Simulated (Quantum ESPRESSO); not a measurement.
Entries from a set of simulations; values are calculated unless marked as measured.

### BN (F-43m): zone-centre phonons

It takes space group F-43m (No. 216, cubic). Conventional cell: a = 3.623 Å, b = 3.623 Å, c = 3.623 Å, α = 90.00°, β = 90.00°, γ = 90.00°. Nearest to B lie 4 N at 1.57 Å. Nearest to N lie 4 B at 1.57 Å. Farther neighbours and most contacts between anions are not listed.

| Quantity | Value |
| --- | --- |
| method | DFT PBE, scalar-relativistic, plane waves, PseudoDojo norm-conserving pseudopotentials |
| program | Quantum ESPRESSO 7.5 |
| settings of one run | cutoff 92 Ry, 12×12×12 k-mesh, fixed occupations, response threshold 1.00e-18, field response on, q point (0, 0, 0) |
| notes | These are harmonic frequencies at zero temperature: anharmonic shifts and linewidths and thermal expansion are left out. The structure comes from a database and need not be the phase that is stable at ambient conditions. |
| space group after relaxation | F-43m |
| volume per atom | 5.95 Å³ |
| gap on the k-mesh | 4.53 eV |
| highest optical zone-centre mode (no LO-TO term) | 1029 cm⁻¹ |
| highest mode moved by the LO-TO term | 1266 cm⁻¹ |
| mean high-frequency dielectric constant | 4.55 |
| largest Born charge in size (third of the trace) | 1.91 e |
| mean static dielectric constant | 6.89 |
| imaginary optical modes at the zone centre (no q mesh in this session) | none |

At the PBE level the optical modes of BN (F-43m) at the zone centre (no LO-TO term) lie at 1029 cm⁻¹. Along the directions run, the highest mode that the macroscopic field moves lies at 1266 cm⁻¹.

Wall times in the study that this comes from, which may hold more runs than are used here (PBE, BN, 2 atoms), on shared hosts:

| program | run | k-mesh | cutoff | hardware | runs | wall time |
| --- | --- | --- | --- | --- | --- | --- |
| Quantum ESPRESSO's pw.x | SCF | 8×8×8 | 92 Ry | 4 MPI ranks of Arm Neoverse V1 | 1 | 1.7 s |
| Quantum ESPRESSO's pw.x | cell relaxation | 12×12×12 | 110 Ry | 4 MPI ranks of Arm Neoverse V1 | 1 | 18 s |
| Quantum ESPRESSO's pw.x | SCF | 12×12×12 | 92 Ry | 4 MPI ranks of Arm Neoverse V1 | 6 | 3.6 to 11 s each |
| Quantum ESPRESSO's ph.x | phonons by linear response | 12×12×12 | 92 Ry | 4 MPI ranks of Arm Neoverse V1 | 5 | 28 to 35 s each |
| Quantum ESPRESSO's dynmat.x | zone-centre modes, IR and Raman | 12×12×12 | 92 Ry | 1 thread of Arm Neoverse V1 | 2 | 0.45 s each |

Each time is that of one step. Some steps read the files of earlier runs, which need not all be listed here.

[Hosts, paths, dates, database ids (printed as entryN), source tags and the programs' standing remarks are cut or masked in the printed files.]
